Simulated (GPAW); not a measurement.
**HfC: what the settings do to the optical spectrum**

Settings are changed, step by step, from a base run on HfC. The cell comes from an older database entry, whose edges can differ from later determinations, mostly by under a per cent.

Calculated with GPAW 26.7.0; DFT, LDA, plane-wave PAW (GPAW data sets), scalar-relativistic, RPA, optical limit.

The database entry behind the starting cell differs from later determinations by our own check (about 0.2 % long), so it need not match the best structure at ambient conditions.

**1. The structure**

Symmetry: Fm-3m, No. 225, cubic system. Conventional cell: a = 4.650 Å, b = 4.650 Å, c = 4.650 Å, α = 90.00°, β = 90.00°, γ = 90.00°. Nearest to Hf lie 6 C at 2.33 Å. Nearest to C lie 6 Hf at 2.33 Å. Farther neighbours are not listed.

**2. Ground state**

The self-consistent density comes first; it also tells whether there is a gap, which decides the occupations and the need for a Drude term.

This step: DFT, LDA, plane-wave PAW (GPAW data sets), scalar-relativistic, ground state (GPAW 26.7.0).

File gs.py:

```python
from ase import Atoms
from ase.dft.bandgap import bandgap
from gpaw import GPAW, PW, FermiDirac

atoms = Atoms(['Hf', 'C'],
              cell=[[0.000000000000, 2.325000000000, 2.325000000000],
                    [2.325000000000, 0.000000000000, 2.325000000000],
                    [2.325000000000, 2.325000000000, 0.000000000000]],
              scaled_positions=[[0.500000000000, 0.500000000000, 0.500000000000],
                                [0.000000000000, 0.000000000000, 0.000000000000]],
              pbc=[True, True, True])
atoms.calc = GPAW(mode=PW(450), xc='LDA', kpts={'size': (8, 8, 8), 'gamma': True},
                  occupations=FermiDirac(0.05), maxiter=150, txt='gs.txt')
print('energy (eV)', atoms.get_potential_energy())
print('Fermi level (eV)', atoms.calc.get_fermi_level())
print('valence electrons', atoms.calc.get_number_of_electrons())
print('gap (eV)', bandgap(atoms.calc, output=None)[0])
print('direct gap (eV)', bandgap(atoms.calc, direct=True, output=None)[0])
atoms.calc.write('gs.gpw')
```

The run is started by

```console
> OMP_NUM_THREADS=1 python gs.py
```

Numbers of over 12 decimals in the logs are rounded to 6 here.

The log of the run:

```text
__  _  _
 | _ |_)|_||  |
 |__||  | ||/\| - 26.7.0

Versions:
  Python: 3.12.14
  ASE:    3.29.0
  Numpy:  2.5.5
  Scipy:  1.18.1
  Libxc:  7.0.0

Input parameters:
  mode=PW(ecut=450.000000),
  kpts=MonkhorstPack(size=(8, 8, 8), gamma=True),
  maxiter=150,
  occupations=Occupations(name='fermi-dirac', width=0.05, fixmagmom=False),
  xc=XC(name='LDA')

Diagonalizing LCAO Hamiltonian
Converting LCAO to pw mode

[...]
| band index |      eig [eV] | occ [0-2] |
|          0 |       -50.266 |     2.000 |
|          1 |       -18.925 |     2.000 |
|          2 |       -18.925 |     2.000 |
[...]
|         12 |        13.961 |     0.000 |
|         13 |        17.587 |     0.000 |

No gap
No difference between direct/indirect transitions

--- standard output ---
energy (eV) -20.433116
Fermi level (eV) 10.584403
valence electrons 16.0
gap (eV) 0.0
direct gap (eV) 0.0
[key lines of the parts left out:]
Converged in 8 steps
Free energy:     -20.434456
dipole moment: (-9.235426, -9.235426, -9.235426)  # |e|*Ang
```

Run time: 8.1 s. Hardware: 1 thread of Arm Neoverse V1, shared host; peak memory 0.13 GiB.

Numbers from this step:

```
energy       : -20.43 eV
Fermi energy : 10.58 eV
electrons    : 16
```

There are states at the Fermi level within the smearing, so the occupations stay smeared and the carriers get a Drude term.

**3. Bands for the response**

The response needs many more empty bands than the density does.

This step: DFT, LDA, plane-wave PAW (GPAW data sets), scalar-relativistic, bands at fixed density (GPAW 26.7.0).

File nscf.py:

```python
from ase.dft.bandgap import bandgap
from gpaw import GPAW, FermiDirac

calc = GPAW('gs.gpw').fixed_density(kpts={'size': (24, 24, 24), 'gamma': True}, nbands=29, convergence={'bands': 23},
                                    occupations=FermiDirac(0.05), txt='nscf.txt')
print('gap (eV)', bandgap(calc, output=None)[0])
print('direct gap (eV)', bandgap(calc, direct=True, output=None)[0])
print('top band over the Fermi level (eV)', min(calc.get_eigenvalues(kpt=k)[22] for k in range(len(calc.get_ibz_k_points()))) - calc.get_fermi_level())
calc.write('full.gpw', mode='all')
```

The run is started by

```console
> OMP_NUM_THREADS=1 python nscf.py
```

The log of the run:

```text
Diagonalizing LCAO Hamiltonian
Converting LCAO to pw mode
convergence criteria:
- Maximum integral of absolute [eigenst]ate change: 4e-08 eV^2 / valence electron
maximum number of iterations: 150

SCF iterations
|iter     |      energy | eigst |  dens |
|iter:   1||             | +2.78 |       |
|iter:   2||             | +0.61 |       |
|iter:   3||             | -1.27 |       |
|iter:   4||             | -3.24 |       |
|iter:   5||             | -5.04 |       |
|iter:   6||             | -6.93 |       |
|iter:   7||             | -7.90c|       |
SCF steps: 7
  __  _  _
 | _ |_)|_||  |
 |__||  | ||/\| - 26.7.0

Versions:
  Python: 3.12.14
  ASE:    3.29.0
  Numpy:  2.5.5
  Scipy:  1.18.1
  Libxc:  7.0.0

Input parameters:
  mode=PW(ecut=450.000000),
  convergence={'bands': 23},
  gpts=array([18, 18, 18]),
  kpts=MonkhorstPack(size=(24, 24, 24), gamma=True),
  maxiter=150,
  nbands=29,
  occupations=Occupations(name='fermi-dirac', width=0.05, fixmagmom=False),
  parallel={},
  xc=XC(name='LDA')

--- standard output ---
gap (eV) 0.0
direct gap (eV) 0.0
top band over the Fermi level (eV) 28.288459
```

Run time: 2.2 min. Hardware: 1 thread; peak memory 0.3 GiB.

**4. Dielectric function, RPA**

Local fields let the induced charge screen the field inside the cell, which as a rule lowers ε, most along directions where the density is uneven.

This step: DFT, LDA, plane-wave PAW (GPAW data sets), scalar-relativistic, RPA, optical limit (GPAW 26.7.0).

File df.py:

```python
from gpaw.response.df import DielectricFunction

df = DielectricFunction('full.gpw', frequencies={'type': 'nonlinear', 'domega0': 0.03, 'omega2': 8},
                        ecut=50,
                        eta=0.1,
                        nbands=23,
                        rate=0.03,
                        txt='df.txt')
for direction in ['x']:
    df.get_dielectric_function(xc='RPA', direction=direction, filename=f'df_{direction}.csv')
```

The run is started by

```console
> OMP_NUM_THREADS=1 python df.py
```

The log of the run:

```text
Using integrator: PointIntegrator
NonLinearFrequencyDescriptor(from 0.000 to 93.938 eV, 535 points)
Nonperiodic BCs:  [False False False]
Using integrator: PointIntegrator
NonLinearFrequencyDescriptor(from 0.000 to 93.938 eV, 535 points)
Nonperiodic BCs:  [False False False]
Using integrator: PointIntegrator

Calculating chi0 body with:
    Ground state adapter containing:
    Number of spins: 1
    Number of kpoints: 13824
    Number of irreducible kpoints: 413
    Number of completely occupied states: 5
    Number of partially occupied states: 9

[...]
Integral kind: spectral function wings

Calculating drude chi0 with:
    Number of frequency points:535
    Plasma frequency decay rate: 0.03 eV

    Ground state adapter containing:
    Number of spins: 1
    Number of kpoints: 13824
    Number of irreducible kpoints: 413
    Number of completely occupied states: 5
    Number of partially occupied states: 9

Symmetries of q_c:
    Direct symmetries (Uq -> q): 48
    Indirect symmetries (TUq -> q): 0
In total 48 allowed symmetries.

413 groups of equivalent kpoints. 97.012442% reduction.

Integral kind: intraband
Plasma frequency:
[[3.44+0.j 0.  -0.j 0.  +0.j]
 [0.  -0.j 3.44+0.j 0.  +0.j]
 [0.  -0.j 0.  +0.j 3.44+0.j]]
```

Elapsed: 37 s, on 1 thread; peak memory 0.24 GiB.

Read-outs, printed or worked out from the files:

```
main peak of the optical conductivity above 1 eV, first axis : 11.14 eV
centre of weight of the strongest loss peak in the window    : 21.80 eV
```

The Im ε, E ∥ x by photon energy; read off at these points:

photon energy (eV), Im ε, E ∥ x and a bar:
```
        1       24.0 ##############################
        2       13.1 ################
        3        9.0 ###########
        4        8.5 ##########
        5        7.8 ##########
        6        7.3 #########
        7        7.2 #########
        8        5.7 #######
        9        6.4 ########
       10        5.1 ######
       11        5.4 #######
       12        2.8 ###
       13        1.4 ##
       14        1.3 #
       15        1.1 #
       16        1.1 #
       17        1.1 #
       18        1.1 #
       19        0.7 #
       20        0.5 
       21        0.4 
       22        0.5 
       23        0.4 
       24        0.3 
       25        0.3 
       26        0.2 
       27        0.2 
       28        0.2
```

**5. Broadening, 0.3 eV**

Only the lines' width or shape changes, not the transitions.

df.py: that of step 4 with these lines changed.

```diff
@@ -4,3 +4,3 @@
                         ecut=50,
-                        eta=0.1,
+                        eta=0.3,
                         nbands=23,
```

The run is started by

```console
> OMP_NUM_THREADS=1 python df.py
```

The log of the run:

```text
Using integrator: PointIntegrator
NonLinearFrequencyDescriptor(from 0.000 to 93.938 eV, 535 points)
Nonperiodic BCs:  [False False False]
Using integrator: PointIntegrator
NonLinearFrequencyDescriptor(from 0.000 to 93.938 eV, 535 points)
Nonperiodic BCs:  [False False False]
Using integrator: PointIntegrator

Calculating chi0 body with:
    Ground state adapter containing:
    Number of spins: 1
    Number of kpoints: 13824
    Number of irreducible kpoints: 413
    Number of completely occupied states: 5
    Number of partially occupied states: 9

[...]
Integral kind: spectral function wings

Calculating drude chi0 with:
    Number of frequency points:535
    Plasma frequency decay rate: 0.03 eV

    Ground state adapter containing:
    Number of spins: 1
    Number of kpoints: 13824
    Number of irreducible kpoints: 413
    Number of completely occupied states: 5
    Number of partially occupied states: 9

Symmetries of q_c:
    Direct symmetries (Uq -> q): 48
    Indirect symmetries (TUq -> q): 0
In total 48 allowed symmetries.

413 groups of equivalent kpoints. 97.012442% reduction.

Integral kind: intraband
Plasma frequency:
[[3.44+0.j 0.  -0.j 0.  +0.j]
 [0.  -0.j 3.44+0.j 0.  +0.j]
 [0.  -0.j 0.  +0.j 3.44+0.j]]
```

Elapsed: 36 s, on 1 thread; peak memory 0.24 GiB.

Numbers from this step:

* main peak of the optical conductivity above 1 eV, first axis: 8.816 eV
* centre of weight of the strongest loss peak in the window: 21.86 eV

The runs together. Table of Im ε by photon energy; read off at these points:

```csv
photon energy (eV),base run,"broadening, 0.3 eV"
1,24.0,19.4
2,13.1,12.3
3,9.03,9.09
4,8.51,7.91
5,7.85,7.52
6,7.29,6.88
7,7.15,6.88
8,5.69,5.83
9,6.38,5.89
10,5.06,4.93
11,5.38,4.80
12,2.82,2.92
13,1.40,1.66
14,1.26,1.34
15,1.10,1.14
16,1.09,1.11
17,1.08,1.11
18,1.09,1.08
19,0.719,0.763
20,0.492,0.539
21,0.373,0.423
22,0.458,0.464
23,0.449,0.459
24,0.318,0.347
25,0.271,0.287
26,0.206,0.234
27,0.200,0.220
28,0.216,0.226
```

The conductivity's main peak above 1 eV, at 11.1 eV before, now lies at 8.82 eV and the centre of weight of the strongest loss peak goes from 21.8 to 21.9 eV, at about the same cost with the bands' step included (this step alone took 36 s, against 37 s).

**6. A changed input**

In this try the input is made faulty on purpose, to show what that does.

df.py: that of step 5 with these lines changed.

```diff
@@ -4,3 +4,3 @@
                         ecut=50,
-                        eta=0.3,
+                        eta=0.005,
                         nbands=23,
```

The run is started by

```console
> OMP_NUM_THREADS=1 python df.py
```

The log of the run:

```text
Using integrator: PointIntegrator
NonLinearFrequencyDescriptor(from 0.000 to 93.938 eV, 535 points)
Nonperiodic BCs:  [False False False]
Using integrator: PointIntegrator
NonLinearFrequencyDescriptor(from 0.000 to 93.938 eV, 535 points)
Nonperiodic BCs:  [False False False]
Using integrator: PointIntegrator

Calculating chi0 body with:
    Ground state adapter containing:
    Number of spins: 1
    Number of kpoints: 13824
    Number of irreducible kpoints: 413
    Number of completely occupied states: 5
    Number of partially occupied states: 9

    Linear response parametrization:
    q_c: [0.0, 0.0, 0.0]
    Number of frequency points: 535
    Planewave cutoff: 50.0
    Number of bands: 23
    Number of planewaves: 15
    Broadening (eta): 0.005

Integrating chi0 body.

Symmetries of q_c:
    Direct symmetries (Uq -> q): 48
    Indirect symmetries (TUq -> q): 0
In total 48 allowed symmetries.

413 groups of equivalent kpoints. 97.012442% reduction.

Integral kind: spectral function

Calculating chi0 optical extensions with:
    Ground state adapter containing:
    Number of spins: 1
    Number of kpoints: 13824
    Number of irreducible kpoints: 413
    Number of completely occupied states: 5
    Number of partially occupied states: 9

    Linear response parametrization:
    Number of frequency points: 535
    Planewave cutoff: 50.0
    Number of bands: 23
    Number of planewaves: 15
    Broadening (eta): 0.005
Integrating chi0 head and wings.

Symmetries of q_c:
    Direct symmetries (Uq -> q): 48
    Indirect symmetries (TUq -> q): 0
In total 48 allowed symmetries.

413 groups of equivalent kpoints. 97.012442% reduction.

Integral kind: spectral function wings

Calculating drude chi0 with:
    Number of frequency points:535
    Plasma frequency decay rate: 0.03 eV

    Ground state adapter containing:
    Number of spins: 1
    Number of kpoints: 13824
    Number of irreducible kpoints: 413
    Number of completely occupied states: 5
    Number of partially occupied states: 9

Symmetries of q_c:
    Direct symmetries (Uq -> q): 48
    Indirect symmetries (TUq -> q): 0
In total 48 allowed symmetries.

413 groups of equivalent kpoints. 97.012442% reduction.

Integral kind: intraband
Plasma frequency:
[[3.44+0.j 0.  -0.j 0.  +0.j]
 [0.  -0.j 3.44+0.j 0.  +0.j]
 [0.  -0.j 0.  +0.j 3.44+0.j]]
```

Run time: 35 s. Hardware: 1 thread; peak memory 0.25 GiB.

The run finished. A setting was moved off its sound value on purpose, so it serves as a test and not as the result.

The fault put into the input: a broadening far under the mesh's level spacing.

The base run's input doesn't have this fault.

The centre of weight of the strongest loss peak goes from 21.8 to 21.7 eV, at about the same cost with the bands' step included (this step alone took 35 s, against 37 s). The lines are 0.005 eV wide here and 0.1 eV there, which moves peaks by itself.

The Im ε has structure finer than the step of the table below, so its rows give means over 1 eV, whole bins alone (the curve runs from 0.305 to 28.2 eV). Peaks (eV: height): this run 0.3: 53.4, 0.5: 128, 0.6: 43.4, 0.7: 37.9, 0.9: 38.9, 1.2: 24.3, 1.6: 25.5.

The runs together. Im ε against photon energy; means over each step:

```csv
photon energy (eV),sound run,this run
1,23.6,24.2
2,13.0,13.3
3,9.42,9.60
4,7.85,7.73
5,7.81,8.05
6,6.92,6.89
7,7.12,7.34
8,5.91,5.79
9,6.01,6.11
10,4.98,5.06
11,4.93,5.10
12,2.87,2.79
13,1.56,1.49
14,1.25,1.20
15,1.07,1.02
16,1.08,1.08
17,1.12,1.11
18,1.10,1.11
19,0.745,0.728
20,0.505,0.478
21,0.383,0.362
22,0.450,0.448
23,0.463,0.463
24,0.333,0.321
25,0.269,0.263
26,0.215,0.203
27,0.203,0.193
```

**7. Outcome**

```yaml
main_peak_of_the_optical_conductivity_above_1_ev_first_axis: 11.1 eV
centre_of_weight_of_the_strongest_loss_peak_in_the_window_first_axis: 21.8 eV
```

The centre of weight of the loss peak changes by under 1 % in “broadening, 0.3 eV”. The carriers' damping of 0.03 eV is typed, not computed; it shapes the response at the lowest energies. Spin-orbit coupling is left out although heavy atoms are present. The sum runs over mesh points, so small or evenly spaced maxima can still be ripples of the mesh. The curves end at 28 eV, about where the summed bands run out. In this version of GPAW the matrix elements of the optical limit are incomplete, which can lower ε − 1 by up to a tenth where first-row anions or d states rule, and shift it by more in d metals. GPAW's carrier term has the form −ωp²/(ω + i·rate)², which damps like twice the rate and fails at low energy, so the curves leave the lowest energies out.

[Machine, clock and banner lines and Python warnings are left out of the logs.]

[Logs are printed without paths, hosts, clocks, repeated set-up lines and the standing remarks that a program may print on its own settings, such as how far it seeks lower states.]

[Hosts, paths, dates, database ids (printed as entryN), source tags and the programs' standing remarks are cut or masked in the printed files.]
